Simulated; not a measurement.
# Sharvin conductance of ThSi2Rh2 (I4/mmm)

Wanted: the ballistic conductance of ThSi2Rh2 (I4/mmm) along low-index directions, as a figure of merit for narrow wires.

Method: plane-wave DFT, PBEsol, PAW files; ballistic transport by layer matching (Landauer), zero bias.

**1. The starting structure**

Symmetry: I4/mmm, No. 139, tetragonal system. The conventional cell has a = 4.108 Å, b = 4.108 Å, c = 10.109 Å, α = 90.00°, β = 90.00°, γ = 90.00°. Nearest to Th lie 10 Si at 3.15 to 3.82 Å and 8 Rh at 3.26 Å. Nearest to Si lie 4 Rh at 2.43 Å and 1 Si at 2.46 Å and 5 Th at 3.15 to 3.82 Å. Nearest to Rh lie 4 Si at 2.43 Å and 4 Rh at 2.90 Å and 4 Th at 3.26 Å. Farther neighbours are not listed.

**2. The bulk crystal**

A single point of the primitive cell comes first: the pressure and the density of states show where the cell and the Fermi level stand.

Contents of input.yaml:

```yaml
crystal:
  lattice:
    - [-2.0539381988, 2.0539381988, 5.0545059663]
    - [2.0539381988, -2.0539381988, 5.0545059663]
    - [2.0539381988, 2.0539381988, -5.0545059663]
  atoms:
    - { symbol: Th, position: [0.0, 0.0, 0.0] }
    - { symbol: Si, position: [0.62182168, 0.62182168, 0.0] }
    - { symbol: Si, position: [0.37817832, 0.37817832, 0.0] }
    - { symbol: Rh, position: [0.75, 0.25, 0.5] }
    - { symbol: Rh, position: [0.25, 0.75, 0.5] }
hamiltonian:
  xc: pbesol
scf:
  occupations: { method: fermi_dirac, width: 0.1 }
kpoints:
  mp_grid: { grid: [14, 14, 14] }
output:
  dos: { projected: false, e_range: [-8, 6], de: 0.05 }
  forces: true
  stress: true
```

The run is started by

```console
dft run input.yaml --threads 8 --pin off --max-ram 15360MiB --backend cpu --events-out ev --progress --plain --runs-dir out
```

Numbers of over 12 decimals in the logs are rounded to 6 here.

Output:

```text
basis.fft_grid_basis auto: the FFT boxes are laid along the combinations [[1, 0, 1], [0, 1, 1], [0, 0, 1]] of the cell's own vectors, 4.108, 4.108 and 5.830 Å long. The dense box has 30×30×40 points. Along the cell's own vectors, as sized, it would have 40×40×40, 1.78 times as many. Of the 16 symmetry operations that the crystal satisfies within crystal.symmetry.tolerance (time reversal apart; of a slab, those that k [...]
Engine: dft, aarch64-unknown-linux-gnu
Pseudopotentials: kind: paw
Pseudopotential: Th, paw, valence charge 12, recommended cutoff 420 eV (normal), Th.paw
Pseudopotential: Si, paw, valence charge 4, recommended cutoff 420 eV (normal), Si.paw
Pseudopotential: Rh, paw, valence charge 17, recommended cutoff 420 eV (normal), Rh.paw
Functional definition: PBEsol
  exchange = pbesol_x
  correlation = pbesol_c
Crystal: 5 atoms, lattice volume = 85.293 Å³
Basis set: ecut = 420 eV, 1677 PW (Γ), FFT grids on a1+a3, a2+a3, a3, exchange–correlation on 60×60×80 points (8 copies of the dense FFT grid, shifted against one another)
Bands: 33, of which v1, the nominal top of the filled ones, is band 27 counted from 1 (26 counted from 0)
Symmetry: 16 space group operations
Space group: I4/mmm (ITA 139), of the structure as read, at distance tolerance 4.4e-5 Å
k-points: 244 of 2744
Non-local potential: Th, projectors of the file, l = 0: 3, l = 1: 2, l = 2: 2, l = 3: 3
Non-local potential: Si, projectors of the file, l = 0: 2, l = 1: 2, l = 2: 2
Non-local potential: Rh, projectors of the file, l = 0: 3, l = 1: 2, l = 2: 2, l = 3: 1
PAW form: soft (Blöchl's): semilocal exchange-correlation on the pseudo side does not see the compensation charge
PAW frozen core: Th, regenerated for the run's functional, and the local potential with it (the file was generated under x = pbe(κ = 0.804, μ = 0.219515), c = pbe(β = 0.066725))
PAW frozen core: Si, regenerated for the run's functional, and the local potential with it (the file was generated under x = pbe(κ = 0.804, μ = 0.219515), c = pbe(β = 0.066725))
PAW frozen core: Rh, regenerated for the run's functional, and the local potential with it (the file was generated under x = pbe(κ = 0.804, μ = 0.219515), c = pbe(β = 0.066725))
PAW one-centre angular grid: Th, 590 points (default); XC on 64 Gauss nodes
PAW one-centre angular grid: Si, 110 points (default); XC on 64 Gauss nodes
PAW one-centre angular grid: Rh, 590 points (default); XC on 64 Gauss nodes
Initial density: superposition of atomic densities (neutral atoms: chi_scale 0, normalization atom), corrected by the library's trained network
Initial wavefunctions: pseudopotential atomic-orbital guess
Functional: x = pbesol(κ = 0.804, μ = 0.123457), c = pbesol(β = 0.046)
SCF iter   1: F=—  HF=-26982.318551 eV  |F-HF|=—  |Δ(HF+E_count)|=         —  Δρ=5.75e-3  dr2=3.37e-2  ethr=1.77e-3  ⟨swp⟩=5.7  Hψ=30490  notcnv=0
preconditioner: auto → Kerker (q_TF=auto, 2.528 Å⁻¹)  [metal: Δε(μ)=0.008 eV  Ē_g=7.711 eV  σ=0.100 eV  W_gap=0.02  n_scr=32 (ndim 8)  ℏωp=24.1 eV  f_vac=0.000  D(μ)=2.64/eV (n_scr^D=14)]
SCF iter   2: F=—  HF=-26982.314793 eV  |F-HF|=—  |Δ(HF+E_count)|=   3.76e-3  Δρ=2.44e-3  dr2=5.94e-3  ethr=6.23e-5  ⟨swp⟩=2.2  Hψ=13132  notcnv=0
SCF iter   3: F=—  HF=-26982.313528 eV  |F-HF|=—  |Δ(HF+E_count)|=   1.27e-3  Δρ=7.06e-4  dr2=5.22e-4  ethr=1.10e-5  ⟨swp⟩=2.0  Hψ=11708  notcnv=0
SCF iter   4: F=—  HF=-26982.313383 eV  |F-HF|=—  |Δ(HF+E_count)|=   1.44e-4  Δρ=2.04e-4  dr2=4.03e-5  ethr=9.67e-7  ⟨swp⟩=2.0  Hψ=11744  notcnv=0
SCF iter   5: F=—  HF=-26982.313374 eV  |F-HF|=—  |Δ(HF+E_count)|=   9.97e-6  Δρ=3.51e-5  dr2=2.06e-6  ethr=7.47e-8  ⟨swp⟩=2.4  Hψ=12036  notcnv=0
SCF iter   6: F=—  HF=-26982.313373 eV  |F-HF|=—  |Δ(HF+E_count)|=   4.57e-7  Δρ=8.33e-6  dr2=1.45e-7  ethr=3.82e-9  ⟨swp⟩=2.0  Hψ=11615  notcnv=0
SCF iter   7: F=-26982.313373 eV  HF=-26982.313373 eV  |F-HF|=2.15e-9  |Δ(HF+E_count)|=   2.96e-8  Δρ=1.87e-6  dr2=3.24e-9  ethr=1.85e-10  ⟨swp⟩=5.8  Hψ=31519  notcnv=0
SCF 1 converged in 7 iterations: F = -26982.313373 eV  dr2 = 3.24e-9
  greatest PAW one-centre occupation: 1.000 electrons in one spin orbital (limit 2), on the Rh atom at site 4 (counted from 0), in its partial waves of l = 0
SCF converged after 7 iterations
Free energy (F): -26982.313373 eV
Harris-Foulkes:  -26982.313373 eV  (|F-HF|=2.15e-9)
Internal energy: -26982.225419 eV  (E = F + TS)
E sigma→0 (E₀):  -26982.269396 eV
Entropy (-TS):   -0.087954 eV (-17.591 meV/atom)
Fermi energy:    16.560980 eV
--- Per-component energies (eV) ---
  E_band       = -277.926754
  E_kinetic    = 1462.256469
  E_local      = -5270.332897  (includes V_loc(G=0)·N_el)
  E_nonlocal   = 920.860931
  E_hartree    = 2020.044971
  E_xc         = -942.307694
  E_vxc        = -834.865110  (∫ρ·V_xc dr)
  E_paw        = -19919.066507  (= ΣΔE_a)
  E_vpaw       = -595.936526  (= ΣTr[D̂ρ^β])
  E_aug_tail   = 0.001653  (compensation charges beyond the density's cutoff)
  E_ewald      = -5254.435194
  E_core_change = 0.752849  (= ΣΔE_core)
  E_smearing   = -0.087954  (= −TS)
  E_closure    = 0.000000  (closes the sum)
  Σ components = -26982.313373   (vs F -26982.313373, Δ=0.00e0)
--- Forces (eV/Å), atoms counted from 1 ---
  atom   1  Th     0.00000000     0.00000000    -0.00000000
  atom   2  Si     0.00000000    -0.00000000     0.10789558
  atom   3  Si    -0.00000000     0.00000000    -0.10789558
  atom   4  Rh     0.00000000     0.00000000     0.00000000
  atom   5  Rh     0.00000000     0.00000000     0.00000000
  max |Σ_I F_I| component: 2.78e-17 eV/Å
--- Stress (GPa, compression-positive) ---
       -3.686971      -0.000000      -0.000000
       -0.000000      -3.686971      -0.000000
        0.000000      -0.000000      -3.132444
  P = ⅓ Tr σ = -3.5021 GPa (-35.021 kbar)
--- Band table (eV; the first three rows and the last of 244) ---
  k-point 0: bands = [... 23 lower, 15.1088, 15.2293, 15.2293, 15.3605, 16.4284, 17.2209, 17.2209, 18.7853, ... 2 higher]
  k-point 1: bands = [... 23 lower, 15.0173, 15.0400, 15.3509, 15.3660, 16.5799, 16.9177, 17.3476, 18.8067, ... 2 higher]
  k-point 2: bands = [... 23 lower, 14.6599, 14.8124, 15.4546, 15.6996, 16.4706, 16.8144, 17.6716, 18.8589, ... 2 higher]
  k-point 243: bands = [... 23 lower, 16.1090, 16.1090, 16.1846, 16.4282, 17.5595, 18.0960, 18.4364, 18.4364, ... 2 higher]
```

Run time: 12 s. Hardware: 8 threads of Arm Neoverse N1, shared host; peak memory 0.9 GiB; 88 s of CPU time.

Numbers from this step:

```yaml
free_energy: -26982.3134 eV
energy_at_zero_smearing: -26982.2694 eV
fermi_energy: 16.56 eV
pressure: -3.502 GPa
```

The density of states has structure finer than the step of the table below, so its rows give means over 0.25 eV, whole bins alone (the curve runs from -8 to 1.6 eV). Peaks (eV: height): -4.900: 5.49, -4.350: 6.44, -3.800: 9.31, -3.200: 7.50, -2.350: 6.63, -1.950: 7.38, 0.550: 8.97.

Cut short of the highest computed levels, where the bands run out. Table of density of states by energy, zero at the Fermi level; means over each step:

energy (eV), density of states (states/eV a cell) and a bar:
```
    -7.75       2.24 ########
    -7.50       1.06 ####
    -7.25       0.03 
    -7.00       0.00 
    -6.75       0.00 
    -6.50       0.00 
    -6.25       0.12 
    -6.00       0.51 ##
    -5.75       1.81 ######
    -5.50       3.30 ###########
    -5.25       3.51 ############
    -5.00       3.74 #############
    -4.75       3.73 #############
    -4.50       4.02 ##############
    -4.25       5.11 ##################
    -4.00       6.42 ######################
    -3.75       8.70 ##############################
    -3.50       5.73 ####################
    -3.25       6.10 #####################
    -3.00       5.74 ####################
    -2.75       6.06 #####################
    -2.50       6.11 #####################
    -2.25       6.03 #####################
    -2.00       5.87 ####################
    -1.75       3.68 #############
    -1.50       3.16 ###########
    -1.25       2.71 #########
    -1.00       2.42 ########
    -0.75       2.84 ##########
    -0.50       2.70 #########
    -0.25       2.42 ########
     0.00       2.92 ##########
     0.25       2.18 ########
     0.50       4.88 #################
     0.75       2.77 ##########
     1.00       2.06 #######
     1.25       2.28 ########
```

The pressure of -3.5 GPa shows that this functional would shrink the cell, by an amount that the stiffness sets; the lattice is kept as given.

**3. Current along the normal of (001)**

The cell is set up so that its first two vectors span the (001) plane. A perfect crystal passes every channel, so the count of right-moving states at the Fermi level is the result. The mesh across the current, 18×18, is finer than the density's, because channels open and close sharply across the zone. Energies from -0.27 to 0.27 eV in steps of 0.036 eV cover the slope of the Fermi function at 300 K, so the program can form a conductance.

System of this step: ThSi2Rh2. Symmetry: I4/mmm, No. 139, tetragonal system. Conventional cell: a = 4.108 Å, b = 4.108 Å, c = 10.109 Å, α = 90.00°, β = 90.00°, γ = 90.00°. Nearest to Th lie 10 Si at 3.15 to 3.82 Å and 8 Rh at 3.26 Å. Si has 4 Rh at 2.43 Å and 1 Si at 2.46 Å and 5 Th at 3.15 to 3.82 Å nearest. Nearest to Rh lie 4 Si at 2.43 Å and 4 Rh at 2.90 Å and 4 Th at 3.26 Å. built on the (0 0 1) plane. Farther neighbours are not listed.

Contents of input.yaml:

```yaml
crystal:
  lattice:
    - [4.1078763976, 0.0, 0.0]
    - [0.0, 4.1078763976, 0.0]
    - [0.0, 0.0, 10.1090119326]
  atoms:
    - { symbol: Th, position: [0.0, 0.0, 0.0] }
    - { symbol: Si, position: [0.5, 0.5, 0.12182168] }
    - { symbol: Rh, position: [0.5, 0.0, 0.25] }
    - { symbol: Rh, position: [0.0, 0.5, 0.25] }
    - { symbol: Si, position: [0.0, 0.0, 0.37817832] }
    - { symbol: Th, position: [0.5, 0.5, 0.5] }
    - { symbol: Si, position: [0.0, 0.0, 0.62182168] }
    - { symbol: Rh, position: [0.5, 0.0, 0.75] }
    - { symbol: Rh, position: [0.0, 0.5, 0.75] }
    - { symbol: Si, position: [0.5, 0.5, 0.87817832] }
hamiltonian:
  xc: pbesol
scf:
  occupations: { method: fermi_dirac, width: 0.1 }
kpoints:
  mp_grid: { grid: [10, 10, 4] }
output:
  transmission:
    leads: [[0, 0]]
    kmesh: [18, 18]
    e_range: [-0.27, 0.27]
    de: 0.036
```

Output:

```text
[...]
Crystal: 10 atoms, lattice volume = 170.586 Å³
Basis set: ecut = 420 eV, 3313 PW (Γ)
Bands: 65, of which v1, the nominal top of the filled ones, is band 54 counted from 1 (53 counted from 0)
Symmetry: 32 space group operations
[...]
k-points: 63 of 400
[...]
SCF iter   1: F=—  HF=-53964.640423 eV  |F-HF|=—  |Δ(HF+E_count)|=         —  Δρ=5.72e-3  dr2=6.60e-2  ethr=1.77e-3  ⟨swp⟩=5.8  Hψ=15224  notcnv=0
[...]
SCF iter   7: F=-53964.627519 eV  HF=-53964.627519 eV  |F-HF|=2.88e-8  |Δ(HF+E_count)|=   9.01e-8  Δρ=4.54e-6  dr2=3.53e-8  ethr=9.26e-11  ⟨swp⟩=6.1  Hψ=12093  notcnv=0
SCF 1 converged in 7 iterations: F = -53964.627519 eV  dr2 = 3.53e-8
[...]
transmission: 114 of 1045 steps passed
transmission: 209 of 1045 steps passed
[...]
transmission: 1045 of 1045 steps passed
SCF converged after 7 iterations
Free energy (F): -53964.627519 eV
[...]
Internal energy: -53964.452744 eV  (E = F + TS)
E sigma→0 (E₀):  -53964.540132 eV
Entropy (-TS):   -0.174775 eV (-17.478 meV/atom)
Fermi energy:    16.557842 eV
[...]
--- Band table (eV; the first three rows and the last of 63) ---
  k-point 0: bands = [... 50 lower, 16.1085, 16.1085, 16.1843, 16.4264, 16.4266, 17.2212, 17.2212, 17.5597, ... 7 higher]
  k-point 1: bands = [... 50 lower, 15.8584, 15.9720, 15.9720, 16.4264, 16.4265, 17.1032, 17.3899, 17.3899, ... 7 higher]
  k-point 2: bands = [... 50 lower, 15.6562, 15.6562, 16.3584, 16.3584, 16.4265, 16.4265, 17.8029, 17.8029, ... 7 higher]
  k-point 62: bands = [... 50 lower, 15.2922, 15.2922, 15.2922, 15.2922, 17.1150, 17.1150, 17.1150, 17.1150, ... 7 higher]
--- Transmission ---
  basis      : 145 plane waves across, 19 finite elements along
  points     : 55, standing for a mesh of 18 x 18
  filling    : by the input's occupations and mesh, since the crystals that have channels conduct as metals do. If one of these is a semiconductor, that mesh has misplaced its level
  energies   : 16 from -0.270000 to 0.270000 eV about the Fermi level, 0.036000 eV apart; the leads are filled to 0.000000 eV, and channels, transmission and decay are at 0.018000 eV
  crystal 0  : Si4Rh4Th2, at the sites [0, 0], period 10.1090 Å: whole cells are its period
    offset         : up to 0.0000 Å between an atom of the period and one for which it stands
    filled         : 4.2 meV under the level at which it is neutral
    channels       : 1.361111e0 a spin
    conductance    : 6.2430e14 S/m² at 300 K; may be off by some 0.0 % by where its bands' edges are placed, 7.9 % from the k-mesh, 0.1 % from the distance to neutral
    slowest decay  : 0.0114 /Å at (0.4444, 0.1667)
```

It took 6.4 min on 8 threads; peak memory 1.3 GiB.

Numbers from this step:

| Quantity | Value |
| --- | --- |
| free energy | -53964.6275 eV |
| energy at zero smearing | -53964.5401 eV |
| cell area | 16.87 Å² |
| ballistic conductance of the lead | 6.24e14 S/m² |
| estimated errors of the lead's conductance | 0, 7.9, 0.1 % (band edges, k-mesh, distance from neutral) |
| lead conductance per cell | 1.360 G₀ |

Per spin. Open channels, zone mean, lead against energy, zero at the Fermi level:

```
energy (eV)  open channels, zone mean, lead
     -0.270                            1.19
     -0.234                            1.10
     -0.198                            1.14
     -0.162                            1.23
     -0.126                            1.27
     -0.090                            1.27
     -0.054                            1.35
     -0.018                            1.35
      0.018                            1.36
      0.054                            1.47
      0.090                            1.39
      0.126                            1.31
      0.162                            1.35
      0.198                            1.37
      0.234                            1.31
      0.270                            1.30
```

Open channels over k1 and k2. At -0.0180 eV from the Fermi level (the log's summary may quote the solved energy on the other side of it).

Ten even steps from '_' (0.00) to '@' (4.00):
```
______________::++++++::____________
____________::++::::::++::__________
__________++++++++::++++++++________
________++++++++++++++++++++++______
______++++######++@@++######++++____
____::++++######++++++######++++::__
++::++++++####++++++++++####++++++::
++++::++++++++++++++++++++++++++::++
++++::::++@@++++++::++++++@@++::::++
++++::++++++++++++++++++++++++++::++
++::++++++####++++++++++####++++++::
____::++++######++++++######++++::__
______++++######++@@++######++++____
________++++++++++++++++++++++______
__________++++++++::++++++++________
____________::++::::::++::__________
______________::++++++::____________
______________++++++++++____________
```
Columns: k1 (b1) from -0.5 to 0.444; rows upwards: k2 (b2) from -0.5 to 0.444.

K parallel (0, 0); listed up to 1.5 Å⁻¹. Im kz of the slowest decaying states against energy, zero at the Fermi level:

```
energy (eV)  decay 1 (Å⁻¹)  decay 2 (Å⁻¹)  decay 3 (Å⁻¹)  decay 4 (Å⁻¹)
     -0.270         0.0779          0.166          0.309          0.342
     -0.234         0.0895          0.180          0.305          0.343
     -0.198         0.0993          0.193          0.300          0.343
     -0.162          0.108          0.205          0.296          0.344
     -0.126          0.116          0.216          0.291          0.344
     -0.090          0.123          0.226          0.286          0.345
     -0.054          0.129          0.235          0.280          0.345
     -0.018          0.135          0.244          0.275          0.345
      0.018          0.140          0.252          0.269          0.346
      0.054          0.145          0.260          0.263          0.346
      0.090          0.149          0.256          0.267          0.346
      0.126          0.153          0.249          0.274          0.347
      0.162          0.157          0.242          0.281          0.347
      0.198          0.161          0.234          0.287          0.347
      0.234          0.164          0.226          0.293          0.347
      0.270          0.167          0.218          0.299          0.347
```

The program's largest error estimate for it is 7.9 %, from the k-mesh.

By hand: G/A = G0 N/A = 7.748×10⁻⁵ S × 1.360 / 16.87×10⁻²⁰ m² = 0.624×10¹⁵ S/m², with N the thermal mean of the channels per spin.

(Part 1 of 2 ends here.)

[Logs are printed without paths, hosts, clocks, repeated set-up lines and the standing remarks that a program may print on its own settings, such as how far it seeks lower states.]

[Hosts, paths, dates, database ids (printed as entryN), source tags and the programs' standing remarks are cut or masked in the printed files.]
